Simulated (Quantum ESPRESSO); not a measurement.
# KCl (Sylvite): vibrational entropy S against temperature, fitted and tested on a withheld row

System: KCl (Sylvite), 1 K and 1 Cl in the cell, space group Fm-3m. Cell as run: a = 4.511, b = 4.511, c = 4.511 Å, angles 60.0, 60.0, 60.0°, 2 atoms. From the study “KCl (Sylvite): from the cell to the phonon bands”.

Method: DFT PBE, scalar-relativistic, plane waves, PseudoDojo norm-conserving pseudopotentials (Quantum ESPRESSO 7.5). Settings shared by all rows: cutoff 81 Ry, 8×8×8 k-mesh, fixed occupations, 4×4×4 q-mesh, acoustic sum rule “simple”, DOS mesh 12×12×12. These are harmonic frequencies at zero temperature: anharmonic shifts and linewidths and thermal expansion are left out.

Harmonic thermodynamic functions per atom, summed over the density of states scaled to three modes an atom; melting is ignored.

Results; the value marked ? is withheld:

```
temperature (K)  vibrational entropy S (J/mol-atom/K)
              0                                  0.00
             50                                  6.31
            100                                 17.90
            200                                 33.38
            300                                 43.13
            400                                 50.18
            500                                 55.68
            600                                 60.20
            700                                 64.02
            800                                 67.34
            900                                 70.27
           1000                                     ?
```

Q: Choose a law, fit it, and give the withheld vibrational entropy S (temperature = 1000 K).

**Law.** At high temperature the harmonic entropy is S = 3R [ln(T/θ₀) + 1] + b/T², with kθ₀ the geometric mean of ħω, so S − 3R ln T is a straight line in 1/T² (3R = 24.943 J/(mol K), T in K). Only rows from 300 K up are used. In symbols, S − 3R ln T = c0 + c1 (10⁴/T²), with vibrational entropy S in J/mol-atom/K.

**Fit.** Least squares on 7 rows: the means are 0.0413953 for 10⁴/T² and -99.3274 for S − 3R ln T; the sums about the means are Sxx = 0.00744136 and Sxy = 0.0199554. So c1 = Sxy/Sxx = 2.6817 and c0 = -99.3274 − c1 × 0.0413953 = -99.4384.

```
temperature (K)    10⁴/T²  S − 3R ln T  computed     fit  computed − fit
            300   0.11111     -99.1417     43.13  43.131          -0.001
            400    0.0625     -99.2675     50.18  50.177           0.003
            500      0.04     -99.3335     55.68  55.682          -0.002
            600  0.027778     -99.3612     60.20  60.197           0.003
            700  0.020408     -99.3862     64.02  64.023          -0.003
            800  0.015625     -99.3969     67.34  67.340           0.000
            900  0.012346     -99.4049     70.27  70.270           0.000
```

The intercept is 3R (1 − ln θ₀), so θ₀ = exp(1 − c0/3R) = 146 K, or 102 cm⁻¹.

**Prediction.** At temperature = 1000 K, 10⁴/T² = 0.01, the fit gives S − 3R ln T = -99.4116, so the law predicts 72.891 J/mol-atom/K. The computed value is 72.89 J/mol-atom/K, within one unit of its last digit of the prediction. The row lies beyond the fitted rows, so this is an extrapolation.

Wall times in the study that this comes from, which may hold more runs than are used here (PBE, KCl, 2 atoms, k-mesh 8×8×8, cutoff 81 Ry), on shared hosts:

| program | run | q-mesh | hardware | wall time |
| --- | --- | --- | --- | --- |
| Quantum ESPRESSO's pw.x | SCF | – | 4 MPI ranks of Intel Xeon Platinum 8581C at 2.10GHz (Emerald Rapids) | 8.3 s |
| Quantum ESPRESSO's ph.x | phonons by linear response | 4×4×4 | 4 MPI ranks of Intel Xeon Platinum 8581C at 2.10GHz (Emerald Rapids) | 44 min |
| Quantum ESPRESSO's matdyn.x | phonon density of states | 4×4×4 | 1 thread of Intel Xeon Platinum 8581C at 2.10GHz (Emerald Rapids) | 3.5 s |

Each time is that of one step. Some steps read the files of earlier runs, which need not all be listed here.

[Host names and launcher messages were left out of these logs when they were recorded.]

[Logs are printed without paths, hosts, clocks, repeated set-up lines and the standing remarks that a program may print on its own settings, such as how far it seeks lower states.]

[Hosts, paths, dates, database ids (printed as entryN), source tags and the programs' standing remarks are cut or masked in the printed files.]
